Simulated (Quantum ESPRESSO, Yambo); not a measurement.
A series of runs on BN (P6_3mc).

The database entry behind the starting cell has ideal inner coordinates that were not refined, so it need not match the best structure at ambient conditions.

```cif
data_structure
_symmetry_space_group_name_H-M 'P 1'
_symmetry_Int_Tables_number 1
_cell_length_a 2.5360
_cell_length_b 2.5360
_cell_length_c 4.1990
_cell_angle_alpha 90.000
_cell_angle_beta 90.000
_cell_angle_gamma 120.000
_cell_volume 23.39
loop_
_atom_site_label
_atom_site_type_symbol
_atom_site_fract_x
_atom_site_fract_y
_atom_site_fract_z
_atom_site_occupancy
B1 B 0.66667 0.33333 0.00000 1
B2 B 0.33333 0.66667 0.50000 1
N3 N 0.66667 0.33333 0.37500 1
N4 N 0.33333 0.66667 0.87500 1
```

The cell and positions come from the Crystallography Open Database and are kept as given unless a step says otherwise. This is not the form that BN usually takes at ambient conditions.

G0W0 on PBE (6×6×4 mesh, Godby-Needs plasmon pole) with the bands raised and the other setting held. Program: Yambo 5.3.0.

```csv
run,1000 / bands,G0W0 gap (eV)
"283 bands, screening to 210.9 eV",3.534,6.805
"136 bands, screening to 210.9 eV",7.353,6.760
"77 bands, screening to 210.9 eV",12.99,6.697
"42 bands, screening to 210.9 eV",23.81,6.657
"24 bands, screening to 210.9 eV",41.67,6.738
```

**Question.** Fit the values against 1000 / bands by a straight line and predict the withheld run, 205 bands, screening to 210.9 eV (1000 / bands = 4.878). How good is the prediction?

Least squares: the means are x = 17.87 and y = 6.731 eV; Σ(x − x̄)(y − ȳ) = -1.474 and Σ(x − x̄)² = 941.5, so the slope is -0.001565.

G0W0: 6.759 −0.00157 x eV, with an r.m.s. residual of 0.046 eV. It predicts 6.752 eV; the run gave 6.791 eV, a miss of +0.039 eV, 26 % of the range of the series. The form is too simple for this series: the cheapest rung is not yet where the law holds.

With all rows in place the slope between neighbours lies between -0.01251 and +0.004549, so the series is no line and its intercept is not to be trusted.

Bands and cutoff are coupled, so one setting never gives the basis limit.

Limits: not at the basis limit; coarse k mesh.

Wall times in the study that this comes from, which may hold more runs than are used here (PBE, BN, 4 atoms, cutoff 72 Ry), all on 4 MPI ranks of Arm Neoverse V1, shared host:

| program | run | k-mesh | bands | wall time |
| --- | --- | --- | --- | --- |
| Quantum ESPRESSO's pw.x | SCF | 9×9×6 | – | 6.6 s |
| Quantum ESPRESSO's pw.x | states at fixed density | 6×6×4 | 283 | 42 s |

Each time is that of one step. Some steps read the files of earlier runs, which need not all be listed here.

[Paths, hosts, dates, memory and timing lines, banners, echoed tables and standing remarks are left out of the program output.]

[Logs are printed without paths, hosts, clocks, repeated set-up lines and the standing remarks that a program may print on its own settings, such as how far it seeks lower states.]

[Runs of the session that timed out or met a known fault of the program may be left out.]

[Hosts, paths, dates, database ids (printed as entryN), source tags and the programs' standing remarks are cut or masked in the printed files.]

[This study's Quantum ESPRESSO runs used version 7.5.]
